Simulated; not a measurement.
# Charge state +1 of Zn_Se in ZnSe (F-43m)

How does the lattice of ZnSe (F-43m) respond to Zn_Se at charge +1, and which states lie at the filling edge? The model is a cell of 54 host atoms with 1 Se taken out and 1 Zn put in.

Main program and level: unnamed code; plane-wave PAW DFT, r2SCAN; relaxation and single points of a defect supercell at fixed charge in a uniform background.

### 1. Set-up

The cell holds 54 atoms: 28 Zn and 26 Se. Its edges and angles: a = 12.017 Å, b = 12.017 Å, c = 12.017 Å, α = 60.0°, β = 60.0°, γ = 60.0°. It derives from ZnSe (space group F-43m). Nearest the centre at fractional (0.417, 0.417, 0.417): Zn28 at 0.00 Å, Zn45 at 2.45 Å, Zn33 at 2.45 Å, Zn29 at 2.45 Å, Zn27 at 2.45 Å, Se46 at 4.01 Å, Se34 at 4.01 Å, Se30 at 4.01 Å. The cell carries charge +1.

Coordinates:

```xyz
54
Lattice="0.0000 8.4973 8.4973 8.4973 0.0000 8.4973 8.4973 8.4973 0.0000" Properties=species:S:1:pos:R:3 pbc="T T T"
Zn    0.0000    0.0000    0.0000
Se    1.4162    1.4162    1.4162
Zn    2.8324    2.8324    0.0000
Se    4.2487    4.2487    1.4162
Zn    5.6649    5.6649    0.0000
Se    7.0811    7.0811    1.4162
Zn    2.8324    0.0000    2.8324
Se    4.2487    1.4162    4.2487
Zn    5.6649    2.8324    2.8324
Se    7.0811    4.2487    4.2487
Zn    8.4973    5.6649    2.8324
Se    9.9135    7.0811    4.2487
Zn    5.6649    0.0000    5.6649
Se    7.0811    1.4162    7.0811
Zn    8.4973    2.8324    5.6649
Se    9.9135    4.2487    7.0811
Zn   11.3298    5.6649    5.6649
Se   12.7460    7.0811    7.0811
Zn    0.0000    2.8324    2.8324
Se    1.4162    4.2487    4.2487
Zn    2.8324    5.6649    2.8324
Se    4.2487    7.0811    4.2487
Zn    5.6649    8.4973    2.8324
Se    7.0811    9.9135    4.2487
Zn    2.8324    2.8324    5.6649
Se    4.2487    4.2487    7.0811
Zn    5.6649    5.6649    5.6649
Zn    7.0811    7.0811    7.0811
Zn    8.4973    8.4973    5.6649
Se    9.9135    9.9135    7.0811
Zn    5.6649    2.8324    8.4973
Se    7.0811    4.2487    9.9135
Zn    8.4973    5.6649    8.4973
Se    9.9135    7.0811    9.9135
Zn   11.3298    8.4973    8.4973
Se   12.7460    9.9135    9.9135
Zn    0.0000    5.6649    5.6649
Se    1.4162    7.0811    7.0811
Zn    2.8324    8.4973    5.6649
Se    4.2487    9.9135    7.0811
Zn    5.6649   11.3298    5.6649
Se    7.0811   12.7460    7.0811
Zn    2.8324    5.6649    8.4973
Se    4.2487    7.0811    9.9135
Zn    5.6649    8.4973    8.4973
Se    7.0811    9.9135    9.9135
Zn    8.4973   11.3298    8.4973
Se    9.9135   12.7460    9.9135
Zn    5.6649    5.6649   11.3298
Se    7.0811    7.0811   12.7460
Zn    8.4973    8.4973   11.3298
Se    9.9135    9.9135   12.7460
Zn   11.3298   11.3298   11.3298
Se   12.7460   12.7460   12.7460
```

Known beforehand: the electronic dielectric constant, 7.48, and the static one, 10.54, computed on the host (DFPT, PBEsol, on the r2SCAN cell), and a cell off the functional's own equilibrium shifts the ionic part.

The cell's shortest repeat is 12.0 Å.

Spin is on, and the cell's moment is fixed at 1 μB.

### 2. Geometry, r2SCAN

Random displacements of about 0.05 Å break the site symmetry at the start, so that the relaxation can reach a distorted minimum if there is one. Forces are taken at one point at (¼, ¼, ¼). The cell holds 1 electron fewer than the neutral one, with a uniform background that keeps it neutral on the whole. The electron count is odd, so at least one spin is unpaired; this run locks the moment at 1 μB.

Contents of qp1_M1.relax/input.yaml:

```yaml
crystal:
  lattice:
    - [0.0, 2.8324425, 2.8324425]
    - [2.8324425, 0.0, 2.8324425]
    - [2.8324425, 2.8324425, 0.0]
  atoms:
    - { symbol: Zn, position: [0.0, 0.0, 0.0] }
    - { symbol: Se, position: [0.25, 0.25, 0.25] }
  supercell: [3, 3, 3]
  defects: [{ substitution: { at: 27, symbol: Zn } }]
total_charge: 1
basis:
  ecutwfc: 500
  xc_grid: 2
hamiltonian:
  xc: r2scan
  pseudopotentials: { kind: paw, paw: { folder: soft_1 } }
kpoints:
  mp_grid: { grid: [1, 1, 1], shift: [0.25, 0.25, 0.25] }
magnetization:
  spin_polarized: true
  initial_magnetization: 1
  spin_locking: { lock_magnetization: hard }
scf:
  occupations: { method: fixed }
  max_iter: 80
output:
  forces: true
  charged_corrections: { epsilon: 7.48, static_epsilon: 10.54 }
relax:
  f_tol: 0.02
  max_steps: 80
  random_displacement: { amplitude: 0.05, seed: 5301 }
checkpoint:
  write: "../qp1_M1.relax.run"
  compress: false
  write_wavefunctions: true
  write_every: 100000
```

Command:

```console
dft run input.yaml --threads 5 --pin off --max-ram 37683MiB --backend cuda --events-out ev --progress --plain --runs-dir out
```

Numbers of over 12 decimals in the logs are rounded to 6 here.

The log of the run:

```text
[... repeated set-up lines and file paths are left out, and long positions are rounded to six places ...]
Warning: This run holds its total moment fixed (magnetization.spin_locking.lock_magnetization: hard) and mixes its density by anderson or broyden (scf.mixing.algorithm, typed or taken by auto). [...]
Engine: dft, x86_64-unknown-linux-gnu
Pseudopotentials: kind: paw
Pseudopotential: Zn, paw, valence charge 12, recommended cutoff 500 eV (meta_gga), soft_1/Zn.paw
Pseudopotential: Se, paw, valence charge 16, recommended cutoff 500 eV (meta_gga), soft_1/Se.paw
Functional definition: r2SCAN
  parameter k0 = 0.174
  parameter k1 = 0.065
  parameter a1 = 4.9479
  exchange = r2scan_x(k0 = k0, k1 = k1, a1 = a1)
  correlation = r2scan_c
device memory: the entry about to start is reckoned to put 9.9 GiB on a device that reports 78.6 GiB free
GPU FFT provider: cuFFT
GPU libraries: cuBLAS 13.8.2, cuFFT 12.4.0, cuSOLVER 12.3.4
Crystal: 54 atoms, lattice volume = 1227.092 Å³
Basis set: ecut = 500 eV, 30923 PW (Γ), exchange–correlation on 180×180×180 points (8 copies of the dense FFT grid, shifted against one another)
Bands: 452, of which v1, the nominal top of the filled ones, is band 376 counted from 1 (375 counted from 0)
Symmetry: 1 space group operations
k-points: 1
Non-local potential: Zn, projectors of the file, l = 0: 2, l = 1: 2, l = 2: 3, l = 3: 1
Non-local potential: Se, projectors of the file, l = 0: 2, l = 1: 2, l = 2: 3, l = 3: 1
PAW form: soft (Blöchl's): semilocal exchange-correlation on the pseudo side does not see the compensation charge
PAW frozen core: Zn, regenerated for the run's functional (the file was generated under x = pbe(κ = 0.804, μ = 0.219515), c = pbe(β = 0.066725))
PAW frozen core: Se, regenerated for the run's functional (the file was generated under x = pbe(κ = 0.804, μ = 0.219515), c = pbe(β = 0.066725))
PAW one-centre angular grid: Zn, 590 points (default); XC on 160 Gauss nodes
PAW one-centre angular grid: Se, 590 points (default); XC on 160 Gauss nodes
Initial density: superposition of atomic densities (chi_scale 0.1, normalization cell, long waves kept (reshape's long-wave potential 0.38 eV rms))
Starting moments: Σ|m| = 1 μB on 54 of 54 sites
Initial wavefunctions: pseudopotential atomic-orbital guess
GPU buffer pool allocated for 729000 grid points (all kernels)
GPU transforms: local potential and band sums: pruned to the plane-wave sphere, on 90×90×90
Functional: x = r2scan, c = r2scan; τ floored in thin density (d = 2e-4 eV/Å³)
SCF iter   1: F=—  HF=-235607.006209 eV  |F-HF|=—  |Δ(HF+E_count)|=         —  Δρ=3.86e-2 (↑3.74e-2 ↓3.86e-2)  dr2=4.87e1  dr2_τ=4.24e-2  dr2_m=6.37e-2  M=1.000 μB ∫|m|=1.016 μB  β_m=1.20  ethr=3.10e-3  ⟨swp⟩=5.0  Hψ=3020  notcnv=0  defer=148
preconditioner: auto → Resta (q_TF=auto, 2.514 Å⁻¹)  ε∞=4.4  [insulator: Δε(μ)=0.190 eV  Ē_g=12.824 eV  n_scr=330 (ndim 8)  ℏωp=23.5 eV  f_vac=0.056  ε∞_Penn≈4.4]
spin=Collinear: Resta preconditioning applied to the charge; magnetization (m = ρ↑ − ρ↓) channel mixes plain (no charge-response kernel on spin).
SCF iter   2: F=—  HF=-235598.113570 eV  |F-HF|=—  |Δ(HF+E_count)|=    8.89e0  Δρ=1.94e-2 (↑1.94e-2 ↓1.93e-2)  dr2=1.33e1  dr2_τ=1.71e-2  dr2_m=3.88e-3  M=1.000 μB ∫|m|=1.154 μB  β_m=1.20  ethr=3.10e-3  ⟨swp⟩=2.5  Hψ=1451  notcnv=0  defer=148  κ⁻¹=1.0e0(r=1)
SCF iter   3: F=—  HF=-235595.787422 eV  |F-HF|=—  |Δ(HF+E_count)|=    2.33e0  Δρ=6.41e-3 (↑6.41e-3 ↓6.38e-3)  dr2=1.56e0  dr2_τ=3.03e-3  dr2_m=3.37e-3  M=1.000 μB ∫|m|=1.174 μB  β_m=1.20  ethr=1.77e-3  ⟨swp⟩=2.0  Hψ=1448  notcnv=0  defer=148  κ⁻¹=1.1e-2(r=2)
SCF iter   4: F=—  HF=-235595.639805 eV  |F-HF|=—  |Δ(HF+E_count)|=   1.48e-1  Δρ=2.65e-3 (↑2.35e-3 ↓2.65e-3)  dr2=2.85e-1  dr2_τ=5.73e-4  dr2_m=3.88e-3  M=1.000 μB ∫|m|=1.105 μB  β_m=1.20  ethr=2.07e-4  ⟨swp⟩=3.0  Hψ=1330  notcnv=0  defer=149  κ⁻¹=5.8e-3(r=3)
SCF iter   5: F=—  HF=-235595.893716 eV  |F-HF|=—  |Δ(HF+E_count)|=   2.54e-1  Δρ=1.89e-3 (↑1.89e-3 ↓1.83e-3)  dr2=1.32e-1  dr2_τ=2.92e-4  dr2_m=1.99e-4  M=1.000 μB ∫|m|=1.100 μB  β_m=1.20  ethr=3.79e-5  ⟨swp⟩=2.5  Hψ=1367  notcnv=0  defer=149  κ⁻¹=1.2e-3(r=4)
SCF iter   6: F=—  HF=-235595.835607 eV  |F-HF|=—  |Δ(HF+E_count)|=   5.81e-2  Δρ=1.02e-3 (↑9.82e-4 ↓1.02e-3)  dr2=3.02e-2  dr2_τ=5.77e-5  dr2_m=3.05e-5  M=1.000 μB ∫|m|=1.111 μB  β_m=1.20  ethr=1.76e-5  ⟨swp⟩=3.0  Hψ=1206  notcnv=0  defer=149  κ⁻¹=1.6e-4(r=5)
SCF iter   7: F=—  HF=-235595.821355 eV  |F-HF|=—  |Δ(HF+E_count)|=   1.43e-2  Δρ=6.84e-4 (↑6.84e-4 ↓6.58e-4)  dr2=1.40e-2  dr2_τ=2.95e-5  dr2_m=2.79e-5  M=1.000 μB ∫|m|=1.111 μB  β_m=1.20  ethr=4.02e-6  ⟨swp⟩=2.0  Hψ=886  notcnv=0  defer=149  κ⁻¹=3.5e-5(r=6)
SCF iter   8: F=—  HF=-235595.815735 eV  |F-HF|=—  |Δ(HF+E_count)|=   5.62e-3  Δρ=2.86e-4 (↑2.84e-4 ↓2.86e-4)  dr2=2.18e-3  dr2_τ=4.45e-6  dr2_m=3.42e-6  M=1.000 μB ∫|m|=1.114 μB  β_m=1.20  ethr=1.86e-6  ⟨swp⟩=2.0  Hψ=1508  notcnv=0  defer=149  κ⁻¹=2.3e-6(r=7)
SCF iter   9: F=—  HF=-235595.816075 eV  |F-HF|=—  |Δ(HF+E_count)|=   3.40e-4  Δρ=2.35e-4 (↑2.35e-4 ↓2.34e-4)  dr2=1.51e-3  dr2_τ=2.71e-6  dr2_m=1.02e-6  M=1.000 μB ∫|m|=1.114 μB  β_m=1.20  ethr=2.90e-7  ⟨swp⟩=2.0  Hψ=1156  notcnv=0  defer=145  κ⁻¹=1.7e-6(r=8)
SCF iter  10: F=—  HF=-235595.815960 eV  |F-HF|=—  |Δ(HF+E_count)|=   1.15e-4  Δρ=8.45e-5 (↑8.11e-5 ↓8.45e-5)  dr2=2.41e-4  dr2_τ=3.85e-7  dr2_m=4.74e-7  M=1.000 μB ∫|m|=1.114 μB  β_m=1.20  ethr=2.01e-7  ⟨swp⟩=2.0  Hψ=878  notcnv=0  defer=149  κ⁻¹=1.4e-6(r=8)
SCF iter  11: F=—  HF=-235595.815844 eV  |F-HF|=—  |Δ(HF+E_count)|=   1.16e-4  Δρ=3.93e-5 (↑3.93e-5 ↓3.78e-5)  dr2=6.22e-5  dr2_τ=1.02e-7  dr2_m=7.26e-8  M=1.000 μB ∫|m|=1.113 μB  β_m=1.20  ethr=3.21e-8  ⟨swp⟩=2.0  Hψ=1085  notcnv=0  defer=149  κ⁻¹=3.8e-6(r=8)
SCF iter  12: F=-235595.815774 eV  HF=-235595.815772 eV  |F-HF|=1.81e-6  |Δ(HF+E_count)|=   7.16e-5  Δρ=1.10e-5 (↑1.08e-5 ↓1.10e-5)  dr2=3.60e-6  dr2_τ=1.70e-8  dr2_m=4.12e-8  M=1.000 μB ∫|m|=1.113 μB  ethr=1.33e-9  ⟨swp⟩=2.0  Hψ=2879  notcnv=0
SCF 1 converged in 12 iterations: F = -235595.815774 eV  dr2 = 3.60e-6
  greatest PAW one-centre occupation: 1.000 electrons in one spin orbital (limit 2), on the Se atom at site 9 (counted from 0), in its partial waves of l = 2
relax step   1: F+E_penalty+E_count = -235595.81577424 eV  Δ(F+E_penalty+E_count) = +0.000e0 eV  max|allowed force component| = 8.904e-1 eV/Å  Δτ_max = 0.0000 Å  (12 SCF iters, dr2 threshold 1.00e-5 eV, accepted)
[... the SCF cycles and remarks between the steps are left out from here to the last step ...]
[...]
SCF iter   4: F=—  HF=-235596.749231 eV  |F-HF|=—  |Δ(HF+E_count)|=   1.29e-3  Δρ=5.63e-5 (↑5.58e-5 ↓5.63e-5)  dr2=1.31e-4  dr2_τ=3.99e-7  dr2_m=4.95e-6  M=1.000 μB ∫|m|=1.106 μB  β_m=1.20  ethr=2.84e-7  ⟨swp⟩=2.0  Hψ=1434  notcnv=0  defer=148  κ⁻¹=3.1e-3(r=3)
SCF iter   5: F=—  HF=-235596.746449 eV  |F-HF|=—  |Δ(HF+E_count)|=   2.78e-3  Δρ=3.72e-5 (↑3.32e-5 ↓3.72e-5)  dr2=6.15e-5  dr2_τ=1.13e-7  dr2_m=9.50e-7  M=1.000 μB ∫|m|=1.107 μB  β_m=1.20  ethr=1.75e-8  ⟨swp⟩=2.5  Hψ=1198  notcnv=0  defer=145  κ⁻¹=1.4e-3(r=4)
SCF iter   6: F=—  HF=-235596.748353 eV  |F-HF|=—  |Δ(HF+E_count)|=   1.90e-3  Δρ=1.95e-5 (↑1.95e-5 ↓1.84e-5)  dr2=1.31e-5  dr2_τ=4.02e-8  dr2_m=4.20e-7  M=1.000 μB ∫|m|=1.107 μB  β_m=1.20  ethr=8.19e-9  ⟨swp⟩=2.5  Hψ=1245  notcnv=0  defer=145  κ⁻¹=2.2e-4(r=5)
SCF iter   7: F=—  HF=-235596.748364 eV  |F-HF|=—  |Δ(HF+E_count)|=   1.12e-5  Δρ=8.16e-6 (↑8.16e-6 ↓6.42e-6)  dr2=2.61e-6  dr2_τ=1.04e-8  dr2_m=1.88e-7  M=1.000 μB ∫|m|=1.107 μB  β_m=1.20  ethr=1.74e-9  ⟨swp⟩=2.5  Hψ=1251  notcnv=0  defer=145  κ⁻¹=5.9e-5(r=6)
SCF iter   8: F=—  HF=-235596.748367 eV  |F-HF|=—  |Δ(HF+E_count)|=   2.55e-6  Δρ=5.18e-6 (↑5.18e-6 ↓4.42e-6)  dr2=1.44e-6  dr2_τ=2.90e-9  dr2_m=3.20e-8  M=1.000 μB ∫|m|=1.107 μB  β_m=1.20  ethr=3.48e-10  ⟨swp⟩=2.5  Hψ=1248  notcnv=0  defer=145  κ⁻¹=7.4e-6(r=7)
SCF iter   9: F=—  HF=-235596.748368 eV  |F-HF|=—  |Δ(HF+E_count)|=   1.07e-6  Δρ=2.54e-6 (↑2.48e-6 ↓2.54e-6)  dr2=2.52e-7  dr2_τ=6.50e-10  dr2_m=3.14e-9  M=1.000 μB ∫|m|=1.107 μB  β_m=1.20  ethr=1.92e-10  ⟨swp⟩=2.5  Hψ=1251  notcnv=0  defer=145  κ⁻¹=2.2e-6(r=8)
SCF iter  10: F=-235596.748368 eV  HF=-235596.748368 eV  |F-HF|=1.91e-8  |Δ(HF+E_count)|=   1.84e-7  Δρ=1.51e-6 (↑1.51e-6 ↓1.45e-6)  dr2=8.48e-8  dr2_τ=1.68e-10  dr2_m=2.41e-10  M=1.000 μB ∫|m|=1.107 μB  ethr=1.33e-11  ⟨swp⟩=4.0  Hψ=2794  notcnv=0
SCF 15 converged in 10 iterations: F = -235596.748368 eV  dr2 = 8.48e-8
relax step  15: F+E_penalty+E_count = -235596.74836806 eV  Δ(F+E_penalty+E_count) = -5.212e-4 eV  max|allowed force component| = 7.134e-3 eV/Å  Δτ_max = 0.0236 Å  (10 SCF iters, accepted)
NSCF: frozen V_eff on 1 k-points
the band table was solved once a step of the walk had ended and its energy, with any forces and stress, was formed, with the checks that follow a solve (4001 applications of the Hamiltonian). They found nothing against the state; [...]
iter 1 solved again at ethr=1.14e-11 eV; its pass at ethr=3.10e-3 eV (dr2=8.55e-8 eV) is discarded
SCF iter   1: F=—  HF=-235596.748368 eV  |F-HF|=—  |Δ(HF+E_count)|=         —  Δρ=1.51e-6 (↑1.51e-6 ↓1.45e-6)  dr2=8.48e-8  dr2_τ=1.68e-10  dr2_m=2.42e-10  M=1.000 μB ∫|m|=1.107 μB  β_m=1.20  ethr=1.14e-11  ⟨swp⟩=2.0  Hψ=2980  notcnv=0
SCF iter   2: F=-235596.748368 eV  HF=-235596.748368 eV  |F-HF|=1.59e-8  |Δ(HF+E_count)|=   1.18e-8  Δρ=1.12e-6 (↑1.12e-6 ↓1.12e-6)  dr2=5.35e-8  dr2_τ=9.71e-11  dr2_m=1.72e-11  M=1.000 μB ∫|m|=1.107 μB  ethr=1.13e-11  ⟨swp⟩=3.0  Hψ=1750  notcnv=0
SCF 16 converged in 2 iterations: F = -235596.748368 eV  dr2 = 5.35e-8
NSCF: frozen V_eff on 1 k-points
the band table was solved once a step of the walk had ended and its energy, with any forces and stress, was formed, with the checks that follow a solve (3312 applications of the Hamiltonian). They found nothing against the state; [...]
SCF converged after 2 iterations
Stability not checked: this state was not tested for a lower state beside it, because the mixer in use, unlike msr1, does not test its closes by its own steps (another_mixer; see scf.mixing.algorithm and scf.lower_state_search)
Magnetization: 1.0000 μB (376.0000 up, 375.0000 down)
Absolute magnetization: 1.1278 μB (∫|ρ↑−ρ↓|, with the PAW one-centre terms)
Spin contamination: 0.0061 ħ² per cell (⟨S²⟩ above its minimum at these occupations)
Per-site moments (μB) at R_I (Å): [(0.000127214, 1.007762), (0.0002043, 1.007762), (0.000957844, 1.004690), [... 51 left out ...]
Free energy (F): -235596.748368 eV
Harris-Foulkes:  -235596.748368 eV  (|F-HF|=1.59e-8)
Internal energy: -235596.748368 eV  (E = F + TS)
E sigma→0 (E₀):  -235596.748368 eV
Fermi energy:    7.383709 (↑ 7.383709, ↓ 6.092576) eV
--- Per-component energies (eV) ---
  E_band       = -10581.571743
  E_kinetic    = 6973.577427
  E_local      = -130711.937049  (includes V_loc(G=0)·N_el)
  E_nonlocal   = 13930.767359
  E_hartree    = 60196.083946
  E_xc         = -4045.679459
  E_vxc        = -3945.204730  (∫ρ·V_xc dr)
  E_paw        = -109341.491613  (= ΣΔE_a)
  E_vpaw       = -17418.169493  (= ΣTr[D̂ρ^β])
  E_aug_tail   = 0.001992  (compensation charges beyond the density's cutoff)
  E_vtau       = 197.226694  (kinetic-family band-sum trace: ∫τ·v_τ [+ j·A + Jᵃ·Aᵃ] dr)
  E_ewald      = -72547.073939
  E_core_change = -50.997032  (= ΣΔE_core)
  E_smearing   = -0.000000  (= −TS)
  E_closure    = 0.000000  (closes the sum)
  E_deformation_potential = 12.183615  (in the stress; not in F)
  Σ components = -235596.748368   (vs F -235596.748368, Δ=0.00e0)
--- Forces (eV/Å), atoms counted from 1 ---
  atom   1  Zn     0.00139122     0.00033253    -0.00036579
  atom   2  Se    -0.00220742    -0.00000894    -0.00677732
  [... 23 atoms left out ...]
  atom  26  Se    -0.00116295    -0.00420345    -0.00040376
  atom  27  Zn    -0.00299394     0.00109843    -0.00273177
  atom  28  Zn     0.00327715    -0.00005941     0.00074071
  atom  29  Zn    -0.00126859    -0.00032525    -0.00162056
  atom  30  Se    -0.00167519     0.00516066     0.00316750
  [... 1 atom left out ...]
  atom  32  Se     0.00420204    -0.00274996    -0.00377243
  atom  33  Zn     0.00052505     0.00274578     0.00078430
  atom  34  Se     0.00076178     0.00207219     0.00246735
  [... 10 atoms left out ...]
  atom  45  Zn    -0.00130647     0.00048822     0.00155862
  atom  46  Se     0.00038325    -0.00524951     0.00131066
  [... 8 atoms left out ...]
  max |Σ_I F_I| component: 8.77e-5 eV/Å
--- Charged-cell corrections in eV (Makov–Payne, q = +1.000 e, ε = 10.540) ---
  F (periodic)     = -235596.748368  (uncorrected; the corrections below are reported, never added to it)
  E_corr1          = +0.184287  (monopole, q²α_M/2εL)
  F Makov-Payne    = -235596.564081  (F + E_corr1; no measured alignment; for a localised charge, not one spread in a band: unchecked)
  no potential alignment in this run, which stands beside a crystal: run the host's input off dft write-host-input, and read the two finished runs by dft place-levels (neither reads a slab, a wire or a sheet, whose cell leaves a vacuum)
--- Band table (eV) ---
  k-point 0 ↑: bands = ["-41.5898", "-41.5880", "-41.5868", "-41.5852", [... 444 left out ...] "14.3097", "14.3375", "14.3444", "14.3751"]
  k-point 0 ↓: bands = ["-41.5900", "-41.5883", "-41.5868", "-41.5853", [... 444 left out ...] "14.3172", "14.3465", "14.3570", "14.3868"]
--- Relaxed structure (15 steps of the walk, 12 accepted, 0 SCFs on fresh bases) ---
  F+E_penalty+E_count = -235596.74836806 eV   max|allowed force component| = 7.134e-3 eV/Å
  atoms:
    - { symbol: Zn, position: [-0.000746, -0.000464, -0.000879] }
    - { symbol: Se, position: [0.081733, 0.083753, 0.081412] }
    [... 23 atoms left out ...]
    - { symbol: Se, position: [0.415173, 0.415543, 0.081934] }
    - { symbol: Zn, position: [0.331612, 0.323429, 0.332050] }
    - { symbol: Zn, position: [0.408176, 0.420894, 0.406955] }
    - { symbol: Zn, position: [0.324139, 0.328397, 0.693858] }
    - { symbol: Se, position: [0.418064, 0.420343, 0.748838] }
    [... 1 atom left out ...]
    - { symbol: Se, position: [0.416010, 0.747862, 0.086178] }
    - { symbol: Zn, position: [0.335731, 0.680520, 0.334901] }
    - { symbol: Se, position: [0.419975, 0.754032, 0.419648] }
    [... 10 atoms left out ...]
    - { symbol: Zn, position: [0.693174, 0.329241, 0.324240] }
    - { symbol: Se, position: [0.749263, 0.420409, 0.417997] }
    [... 8 atoms left out ...]
```

It took 32 s on 1 × NVIDIA H100 80GB HBM3 with 5 threads of AMD EPYC 7R13 (Zen 3), shared host; peak memory 3.3 GiB; 62 s of CPU time.

Step by step:

| step | energy less that of the first step (eV) | largest force component (eV/Å) |
| --- | --- | --- |
| 1 | 0.0000 | 0.8904 |
| 2 | -0.7262 | 0.4665 |
| 3 | -0.9104 | 0.1035 |
| 4 | -0.9279 | 0.0346 |
| 5 | -0.9303 | 0.0124 |
| 6 | -0.9305 | 0.0062 |
| 7 | -0.9306 | 0.0063 |
| 8 | -0.9307 | 0.0084 |
| 9 | -0.9310 | 0.0159 |
| 10 | -0.9292 | 0.0731 |
| 11 | -0.9315 | 0.0181 |
| 12 | -0.9233 | 0.1210 |
| 13 | -0.9321 | 0.0125 |
| 14 | -0.9319 | 0.0207 |
| 15 | -0.9326 | 0.0071 |

Relaxation steps 10, 12, 14 were tried and not accepted.

The atoms that moved most (Å, from the sites as typed, ahead of the random displacement, the mean shift of all atoms taken out):

| atom | dx | dy | dz | length |
| --- | --- | --- | --- | --- |
| Zn29 | 0.189 | 0.159 | -0.123 | 0.275 |
| Zn45 | -0.113 | 0.154 | 0.188 | 0.268 |
| Zn33 | 0.130 | 0.039 | 0.135 | 0.192 |
| Zn28 | -0.047 | -0.149 | -0.039 | 0.161 |
| Zn27 | -0.096 | -0.020 | -0.101 | 0.141 |
| Se34 | 0.059 | 0.059 | 0.060 | 0.103 |
| Se22 | -0.057 | 0.010 | -0.057 | 0.081 |
| Zn51 | 0.022 | 0.014 | 0.060 | 0.066 |

The largest force component ends at 0.0071 eV/Å, within the tolerance of 0.02 eV/Å. The energy fell by 0.93 eV, counted from the randomly displaced start.

Neighbours of Zn28 at the end:

| atom | distance (Å) |
| --- | --- |
| Zn27 | 2.447 |
| Zn33 | 2.565 |
| Zn45 | 2.802 |
| Zn29 | 2.820 |
| Se32 | 3.895 |
| Se26 | 3.897 |
| Se16 | 3.897 |
| Se10 | 3.906 |

(Part 1 of 2 ends here.)

[Logs are printed without paths, hosts, clocks, repeated set-up lines and the standing remarks that a program may print on its own settings, such as how far it seeks lower states.]

[Hosts, paths, dates, database ids (printed as entryN), source tags and the programs' standing remarks are cut or masked in the printed files.]

[A defect's name tells the site on which it was built; relaxed atoms can leave that site.]

[For some hosts the program warned that the k-mesh of the response run may be too coarse for force constants and the static dielectric constant; such warnings are not shown here.]
